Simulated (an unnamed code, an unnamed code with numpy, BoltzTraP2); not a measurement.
# Carriers in BAs

How do electrons and holes move in BAs? Find the band edges, their curvature and the transport coefficients against doping.

Main program and level: unnamed code; DFT PBE, scalar-relativistic, plane waves, PAW.

**What experiment says.**

“Optical properties of cubic boron arsenide” (2019, arxiv:1911.04914) reports for BAs, zinc blende, by spectroscopic ellipsometry (CVT-grown opaque bulk crystals, 300 K): band gap (direct gap from square of absorption coefficient, average of two …) about 4.12 eV [Extrapolated from square of absorption coefficient from ellipsometry; average of two …].

Most raw output is cut from this account.

**1. The structure**

It takes space group F-43m (No. 216, cubic). The conventional cell has a = 4.777 Å, b = 4.777 Å, c = 4.777 Å, α = 90.00°, β = 90.00°, γ = 90.00°. B has 4 As at 2.07 Å nearest. As has 4 B at 2.07 Å nearest. Farther neighbours are not listed.

Structure file:

```cif
data_structure
_symmetry_space_group_name_H-M 'P 1'
_symmetry_Int_Tables_number 1
_cell_length_a 3.3778
_cell_length_b 3.3778
_cell_length_c 3.3778
_cell_angle_alpha 60.000
_cell_angle_beta 60.000
_cell_angle_gamma 60.000
_cell_volume 27.25
loop_
_atom_site_label
_atom_site_type_symbol
_atom_site_fract_x
_atom_site_fract_y
_atom_site_fract_z
_atom_site_occupancy
B1 B 0.00000 0.00000 0.00000 1
As2 As 0.75000 0.75000 0.75000 1
```

**2. A first look on a coarse mesh**

A coarse mesh with broad smearing shows cheaply whether there is a gap and how far the cell is from rest. The later settings follow from it.

File input.yaml:

```yaml
crystal:
  lattice:
    - [0.0, 2.3885, 2.3885]
    - [2.3885, 0.0, 2.3885]
    - [2.3885, 2.3885, 0.0]
  atoms:
    - { symbol: B, position: [0.0, 0.0, 0.0] }
    - { symbol: As, position: [0.75, 0.75, 0.75] }
kpoints:
  mp_grid: { grid: [6, 6, 6] }
hamiltonian:
  xc: pbe
scf:
  occupations: { method: gaussian, width: 0.1 }
output:
  forces: true
  stress: true
  eigenvalues: true
```

The run is started by

```console
$ dft run input.yaml --threads 2 --pin off --max-ram 5120MiB --backend cpu --events-out ev --progress --plain --runs-dir out
```

It took 0.22 s on 2 threads of AMD EPYC 9R45, shared host; peak memory 0.34 GiB.

A gap read on the k-mesh alone can miss the band edges.

Numbers from this step:

```yaml
free_energy: -5012.0816 eV
pressure: 2.808 GPa
energy_per_atom: -2506.0408 eV
volume_per_atom: 13.63 Å³
vbm_k: 0, 0, 0
cbm_k: 0, 0.3333, 0.3333
gap_on_the_ground_state_mesh: 1.281 eV
direct_gap_on_the_ground_state_mesh: 3.278 eV
```

The cell starts compressed (2.8 GPa), and the mesh shows a gap of 1.28 eV.

**3. Relaxation**

Gaps and masses hang on the geometry, which is therefore relaxed at this level first.

input.yaml, the sections that differ from step 2:

```yaml
kpoints:
  mp_grid: { grid: [10, 10, 10] }
scf:
  occupations: { method: gaussian, width: 0.02 }
relax:
  adjacent_minimum: "off"
  f_tol: 0.005
  max_steps: 80
  cell: { stress_tol: 0.05 }
# crystal, hamiltonian, output: as in step 2
```

The job ended after 1.6 s (2 threads; peak memory 0.39 GiB; 2.8 s of CPU time).

The steps of the relaxation:

```tsv
step	energy less that of the first step (eV)	largest force component (eV/Å)	pressure (GPa)	volume (Å³)
1	0.0000	0.0000	2.77	27.25
2	-0.0041	0.0000	0.75	27.65
3	-0.0044	0.0000	0.02	27.80
4*	-0.0047	0.0000	0.04	27.80
```

Relaxation steps marked * repeat the geometry before them on a plane-wave basis chosen anew for their cell, so energy and pressure can jump there.

The run keeps the 24 symmetry operations that it works with, so distortions that break them were not tested.

```tsv
conventional cell, symmetrised	before	after	change
a (Å)	4.777	4.809	+0.7 %
b (Å)	4.777	4.809	+0.7 %
c (Å)	4.777	4.809	+0.7 %
volume (Å³/atom)	13.63	13.90	+2.0 %
```

Final coordinates:

```cif
data_structure
_symmetry_space_group_name_H-M 'P 1'
_symmetry_Int_Tables_number 1
_cell_length_a 3.4004
_cell_length_b 3.4004
_cell_length_c 3.4004
_cell_angle_alpha 60.000
_cell_angle_beta 60.000
_cell_angle_gamma 60.000
_cell_volume 27.80
loop_
_atom_site_label
_atom_site_type_symbol
_atom_site_fract_x
_atom_site_fract_y
_atom_site_fract_z
_atom_site_occupancy
B1 B 0.00000 0.00000 0.00000 1
As2 As 0.75000 0.75000 0.75000 1
```

This step gave:

```yaml
free_energy: -5012.1050 eV
pressure: 0.03836 GPa
energy_per_atom: -2506.0525 eV
volume_per_atom: 13.90 Å³
cbm_k: 0, 0.4, 0.4
gap_on_the_ground_state_mesh: 1.204 eV
direct_gap_on_the_ground_state_mesh: 3.256 eV
```

The relaxation ends with a pressure of 0.04 GPa.

**4. Tighter thresholds**

The runs that follow take small differences, which need a base closer to rest than an ordinary relaxation gives.

input.yaml, the sections that differ from step 3:

```yaml
crystal:
  lattice:
    - [0.0, 2.4044111616, 2.4044111616]
    - [2.4044111616, 0.0, 2.4044111616]
    - [2.4044111616, 2.4044111616, 0.0]
  atoms:
    - { symbol: B, position: [0.0, 0.0, 0.0] }
    - { symbol: As, position: [0.75, 0.75, 0.75] }
scf:
  occupations: { method: fixed }
relax:
  adjacent_minimum: "off"
  f_tol: 0.001
  max_steps: 60
  cell: { stress_tol: 0.01 }
# kpoints, hamiltonian, output: as in step 3
```

Wall time 1.8 s (2 threads); peak memory 0.38 GiB; 3.4 s of CPU time.

Little changed from the start: no atom moved by 0.005 Å and no cell edge by 0.1 %.

This step gave:

```yaml
pressure: 1.63e-4 GPa
```

**5. Bands over the whole zone**

A mesh of 24×24×24 points at fixed density shows where the extrema lie and feeds the interpolation.

File input.yaml:

```yaml
crystal:
  lattice:
    - [0.0, 2.4046442926, 2.4046442926]
    - [2.4046442926, 0.0, 2.4046442926]
    - [2.4046442926, 2.4046442926, 0.0]
  atoms:
    - { symbol: B, position: [0.0, 0.0, 0.0] }
    - { symbol: As, position: [0.75, 0.75, 0.75] }
kpoints:
  mp_grid: { grid: [10, 10, 10] }
  band_path:
    path:
      - [[0.0, 0.0, 0.0], [-0.5, -0.5, 0.0], [-0.375, -0.375, 0.25]]
      - [[-0.375, 0.0, 0.375], [0.0, 0.0, 0.0], [0.0, 0.0, 0.5], [-0.5, -0.25, 0.25], [-0.5, -0.5, 0.0]]
    npoints: 8
hamiltonian:
  xc: pbe
scf:
  occupations: { method: gaussian, width: 0.01 }
  n_extra_bands: 8
output:
  eigenvalues: true
  boltztrap: { nscf_kmesh: [24, 24, 24] }
checkpoint:
  read: start.run
  write: ck
  compress: false
  write_wavefunctions: false
  write_every: 100000
```

It took 2.2 s on 2 threads; peak memory 0.4 GiB.

The electronic bands at the labelled points (eV, zero at the Fermi level of the run; v1 is the highest filled band, c1 the lowest empty one):

```tsv
point	v3	v2	v1	c1	c2	c3	c4
Γ	-0.60	-0.60	-0.60	2.65	2.65	2.65	3.82
halfway	-4.69	-3.24	-3.24	1.07	3.89	6.70	6.70
X	-9.01	-4.59	-4.59	0.86	0.86	10.60	10.60
halfway	-8.91	-5.40	-4.45	1.01	2.20	9.94	10.03
U	-8.64	-6.41	-4.01	1.46	4.90	8.50	8.99
jump to K	-8.64	-6.41	-4.01	1.46	4.90	8.50	8.99
halfway	-5.69	-4.30	-1.72	3.29	4.25	5.10	6.30
Γ	-0.60	-0.60	-0.60	2.65	2.65	2.65	3.82
halfway	-5.47	-1.73	-1.73	2.36	4.01	4.01	7.16
L	-9.23	-2.39	-2.39	1.97	4.17	4.17	8.24
halfway	-8.76	-5.08	-3.60	3.33	4.12	6.76	8.32
W	-8.56	-5.96	-5.67	4.66	5.23	6.17	6.32
halfway	-8.81	-5.31	-5.19	2.29	2.39	8.96	9.24
X	-9.01	-4.59	-4.59	0.86	0.86	10.60	10.60
```

On this path the gap is indirect, 1.22 eV, with the valence top at Γ and the conduction bottom between Γ and X. The least direct gap is 3.26 eV.

**6. Search between mesh points**

An extremum need not lie on a mesh point. Small steps around each candidate give slope and curvature, and a Newton step moves towards the true extremum.

input.yaml, the sections that differ from step 5:

```yaml
kpoints:
  mp_grid: { grid: [10, 10, 10] }
output:
  eigenvalues: true
  eigenstates:
    kpoints:
      - [0.0, 0.416666667, 0.416666667]
      - [0.0, 0.434708863, 0.434708863]
      - [0.018042196, 0.416666667, 0.434708863]
      - [0.018042196, 0.434708863, 0.416666667]
      - [0.012757759, 0.429424426, 0.442182185]
      - [-0.012757759, 0.429424426, 0.416666667]
      - [0.012757759, 0.442182185, 0.429424426]
      - [-0.012757759, 0.416666667, 0.429424426]
      - [0.025515518, 0.429424426, 0.429424426]
      - [0.0, 0.403908908, 0.429424426]
      - [0.0, 0.398624471, 0.398624471]
      - [-0.018042196, 0.416666667, 0.398624471]
      - [-0.018042196, 0.398624471, 0.416666667]
      - [-0.012757759, 0.403908908, 0.391151149]
      - [0.012757759, 0.403908908, 0.416666667]
      - [-0.012757759, 0.391151149, 0.403908908]
      - [0.012757759, 0.416666667, 0.403908908]
      - [-0.025515518, 0.403908908, 0.403908908]
      - [0.0, 0.429424426, 0.403908908]
# crystal, hamiltonian, scf, checkpoint: as in step 5
```

Wall time 0.58 s (2 threads); peak memory 0.36 GiB.

**7. Search between mesh points**

input.yaml, the sections that differ from step 6:

```yaml
output:
  eigenvalues: true
  eigenstates:
    kpoints:
      - [0.0, 0.3989245, 0.3989245]
      - [0.0, 0.404938565, 0.404938565]
      - [0.006014065, 0.3989245, 0.404938565]
      - [0.006014065, 0.404938565, 0.3989245]
      - [0.004252586, 0.403177086, 0.407429673]
      - [-0.004252586, 0.403177086, 0.3989245]
      - [0.004252586, 0.407429673, 0.403177086]
      - [-0.004252586, 0.3989245, 0.403177086]
      - [0.008505173, 0.403177086, 0.403177086]
      - [0.0, 0.394671914, 0.403177086]
      - [0.0, 0.392910435, 0.392910435]
      - [-0.006014065, 0.3989245, 0.392910435]
      - [-0.006014065, 0.392910435, 0.3989245]
      - [-0.004252586, 0.394671914, 0.390419327]
      - [0.004252586, 0.394671914, 0.3989245]
      - [-0.004252586, 0.390419327, 0.394671914]
      - [0.004252586, 0.3989245, 0.394671914]
      - [-0.008505173, 0.394671914, 0.394671914]
      - [0.0, 0.403177086, 0.394671914]
# crystal, kpoints, hamiltonian, scf, checkpoint: as in step 6
```

Run time: 0.54 s. Hardware: 2 threads; peak memory 0.35 GiB.

**8. Effective masses**

Central differences along 13 directions give the curvature at each extremum. Two step lengths are used, which the caption names.

input.yaml, the sections that differ from step 7:

```yaml
output:
  eigenvalues: true
  eigenstates:
    kpoints:
      - [0.0, 0.397960104, 0.397960104]
      - [0.0, 0.401021792, 0.401021792]
      - [0.003061688, 0.397960104, 0.401021792]
      - [0.003061688, 0.401021792, 0.397960104]
      - [0.00216494, 0.400125044, 0.402289985]
      - [-0.00216494, 0.400125044, 0.397960104]
      - [0.00216494, 0.402289985, 0.400125044]
      - [-0.00216494, 0.397960104, 0.400125044]
      [... 98 more points cut here ...]
# crystal, kpoints, hamiltonian, scf, checkpoint: as in step 7
```

Wall time 0.83 s (2 threads); peak memory 0.35 GiB; 1.5 s of CPU time.

This step gave:

| Property | Result |
| --- | --- |
| gap | 1.204 eV |
| least direct gap at the extrema | 3.256 eV |

Principal masses from central differences at 0.008 and 0.03 1/Å; none where several bands meet, where no mass tensor could be fitted or where the gap at the point is too small for a parabola. Band extrema:

```tsv
band	point	k1	k2	k3	valleys in the zone	degeneracy	E - E_VBM (eV)	direct gap there (eV)	m1 (m_e)	m2 (m_e)	m3 (m_e)	DOS mass of one valley (m_e)	conductivity mass (m_e)	non-parabolicity (1/eV)
conduction	Γ-X 0.80	0	0.398	0.398	6	1	1.204	4.965	0.216	0.216	1.09	0.371	0.295	-
valence	Γ	0	0	0	1	3	0	3.256	-	-	-	-	-	-
```

Cartesian directions of the cell. Directional masses, by row:

```tsv
band	point	branch from the edge	offset from the edge (eV)	m along 100 (m_e)	m along 010 (m_e)	m along 001 (m_e)	m along 110 (m_e)	m along 101 (m_e)	m along 011 (m_e)	m along 111 (m_e)
conduction	Γ-X 0.80	1	0	1.1	0.216	0.216	0.36	0.36	0.216	0.295
valence	Γ	1	0	0.237	0.237	0.237	1.89	1.89	1.89	0.569
valence	Γ	2	0	0.237	0.237	0.237	0.237	0.237	0.237	0.569
valence	Γ	3	0	0.213	0.213	0.213	0.119	0.119	0.119	0.104
```

Band alignment, in eV, zero at the valence-band maximum:

```tsv
	energy (eV)
conduction Γ-X 0.80	1.20
valence Γ	0.00
valence Γ	0.00
valence Γ	0.00
```

The refined gap is 1.204 eV, within a few meV of the value on the ground-state mesh. The valence top is threefold here, which spin–orbit coupling would split.

**9. Boltzmann transport at constant relaxation time**

The bands are interpolated by star functions and summed on a fine mesh. With rigid bands and one relaxation time τ, the Seebeck coefficient is free of τ and the conductivities scale with it.

This step: DFT PBE, scalar-relativistic, plane waves, PAW (unnamed code with numpy post-processing).

This step gave:

```yaml
hole_density_of_states_mass_at_300_k: 0.837 m_e, all valleys
electron_density_of_states_mass_at_300_k: 1.19 m_e, all valleys; rough where light
gap_used: 1.204 eV
```

Rigid bands, constant relaxation time; rows that the mesh does not resolve are left out; x, y and z agree. Transport, by row, the first 40 of 48 rows:

```tsv
T (K)	doping (cm^-3, + holes)	mu - E_VBM (eV)	S x (uV/K)	sigma/tau x (1/(Ω m s))	kappa_e/tau x (W/(m K s))	S² sigma/tau x (W/(m K² s))	R_H, B along z (cm³/C)	Lorenz number (1e-8 V²/K²)	conductivity mass (m_e)	minority/majority carriers	mean S with tau ~ 1/DOS (uV/K)
300	-1.00e21	1.469	-41.5	7.62e19	5.51e14	1.31e11	-0.00472	2.41	0.37	4.00e-27	-13.2
300	-3.00e20	1.327	-81.5	2.55e19	1.68e14	1.69e11	-0.0177	2.2	0.332	3.30e-24	-52.2
300	-1.00e20	1.257	-146.3	8.78e18	5.28e13	1.88e11	-0.054	2	0.321	1.50e-22	-109.8
300	-3.00e19	1.209	-237.7	2.66e18	1.50e13	1.51e11	-0.18	1.87	0.317	3.10e-21	-197.5
300	-1.00e19	1.176	-328.8	8.91e17	4.87e12	9.63e10	-0.542	1.82	0.316	3.40e-20	-287.3
300	-3.00e18	1.143	-431.4	2.67e17	1.45e12	4.98e10	-1.81	1.8	0.316	4.00e-19	-389.4
300	-1.00e18	1.114	-525.7	8.92e16	4.81e11	2.46e10	-5.41	1.8	0.316	3.70e-18	-483.5
300	-1.00e17	1.054	-724	8.92e15	4.81e10	4.67e9	-54.1	1.8	0.316	3.70e-16	-681.7
300	1.00e17	0.1359	700.1	9.97e15	6.12e10	4.89e9	56.4	2.05	0.283	3.70e-16	611
300	1.00e18	0.076	502.3	9.98e16	6.12e11	2.52e10	5.63	2.04	0.282	3.60e-18	413.4
300	3.00e18	0.0468	408.8	3.00e17	1.83e12	5.01e10	1.87	2.03	0.282	3.90e-19	320.6
300	1.00e19	0.013	308.9	1.00e18	6.04e12	9.58e10	0.553	2	0.281	3.20e-20	223.6
300	3.00e19	-0.022	223	3.03e18	1.75e13	1.51e11	0.179	1.93	0.279	2.70e-21	149.7
300	1.00e20	-0.072	134.8	1.00e19	5.68e13	1.82e11	0.0506	1.89	0.282	1.20e-22	99.1
300	3.00e20	-0.1511	65.5	2.84e19	1.86e14	1.22e11	0.0158	2.18	0.298	1.90e-24	47
300	1.00e21	-0.3321	31.1	8.29e19	5.88e14	8.01e10	0.0047	2.36	0.34	5.10e-28	15.5
600	-1.00e21	1.457	-82.8	7.51e19	1.04e15	5.15e11	-0.00461	2.3	0.375	3.90e-14	-40.2
600	-3.00e20	1.308	-145.9	2.46e19	3.04e14	5.23e11	-0.0172	2.07	0.344	2.30e-12	-99.6
600	-1.00e20	1.22	-226.2	8.42e18	9.76e13	4.31e11	-0.0526	1.93	0.335	3.80e-11	-178
600	-3.00e19	1.147	-324.7	2.55e18	2.87e13	2.69e11	-0.177	1.87	0.331	5.30e-10	-275.5
600	-1.00e19	1.086	-417.8	8.53e17	9.49e12	1.49e11	-0.53	1.85	0.33	5.10e-9	-368.3
600	-3.00e18	1.023	-521	2.56e17	2.84e12	6.95e10	-1.77	1.85	0.33	5.70e-8	-471.3
600	-1.00e18	0.9659	-615.5	8.54e16	9.46e11	3.24e10	-5.31	1.85	0.33	5.20e-7	-565.8
600	-1.00e17	0.8467	-813.7	8.54e15	9.64e10	5.66e9	-53.1	1.88	0.33	5.20e-5	-764
600	1.00e17	0.3368	790	9.69e15	1.01e11	6.05e9	50.9	1.74	0.291	5.20e-5	729.8
600	1.00e18	0.2176	591.8	9.69e16	9.95e11	3.39e10	5.09	1.71	0.291	5.20e-7	531.8
600	3.00e18	0.1604	497.3	2.91e17	2.99e12	7.19e10	1.7	1.71	0.291	5.70e-8	437.8
600	1.00e19	0.0966	394.2	9.68e17	9.96e12	1.50e11	0.507	1.71	0.291	5.00e-9	336.4
600	3.00e19	0.0356	301.2	2.90e18	3.00e13	2.63e11	0.168	1.73	0.292	5.10e-10	247.8
600	1.00e20	-0.041	202.4	9.53e18	1.02e14	3.90e11	0.0492	1.79	0.296	3.50e-11	160.3
600	3.00e20	-0.1378	120.8	2.74e19	3.27e14	4.00e11	0.0158	1.98	0.308	1.80e-12	88.5
600	1.00e21	-0.3251	60.8	8.17e19	1.12e15	3.02e11	0.0047	2.28	0.345	1.40e-14	33.6
900	-1.00e21	1.438	-119.7	7.38e19	1.47e15	1.06e12	-0.00448	2.21	0.382	1.20e-9	-69
900	-3.00e20	1.273	-195.7	2.36e19	4.35e14	9.04e11	-0.0164	2.05	0.358	3.30e-8	-139.7
900	-1.00e20	1.165	-281	8.05e18	1.42e14	6.36e11	-0.0506	1.97	0.35	4.10e-7	-224.2
900	-3.00e19	1.062	-381.4	2.44e18	4.24e13	3.54e11	-0.17	1.93	0.347	5.10e-6	-324.3
900	-1.00e19	0.9746	-475	8.14e17	1.42e13	1.84e11	-0.511	1.94	0.346	4.70e-5	-417.7
900	-3.00e18	0.8804	-577.4	2.45e17	4.64e12	8.15e10	-1.7	2.11	0.346	5.30e-4	-519.8
900	-1.00e18	0.7953	-663.2	8.23e16	2.66e12	3.62e10	-5	3.59	0.344	0.0047	-602.8
900	-1.00e17	0.6397	-439.8	1.43e16	7.38e12	2.76e9	-15.2	57.4	-	0.26	-295.3
```

(Continued in part 2 of 2.)

[Launcher and loader lines and one remark on files are left out of these logs.]

[Logs are printed without paths, hosts, clocks, repeated set-up lines and the standing remarks that a program may print on its own settings, such as how far it seeks lower states.]

[Hosts, paths, dates, database ids (printed as entryN), source tags and the programs' standing remarks are cut or masked in the printed files.]
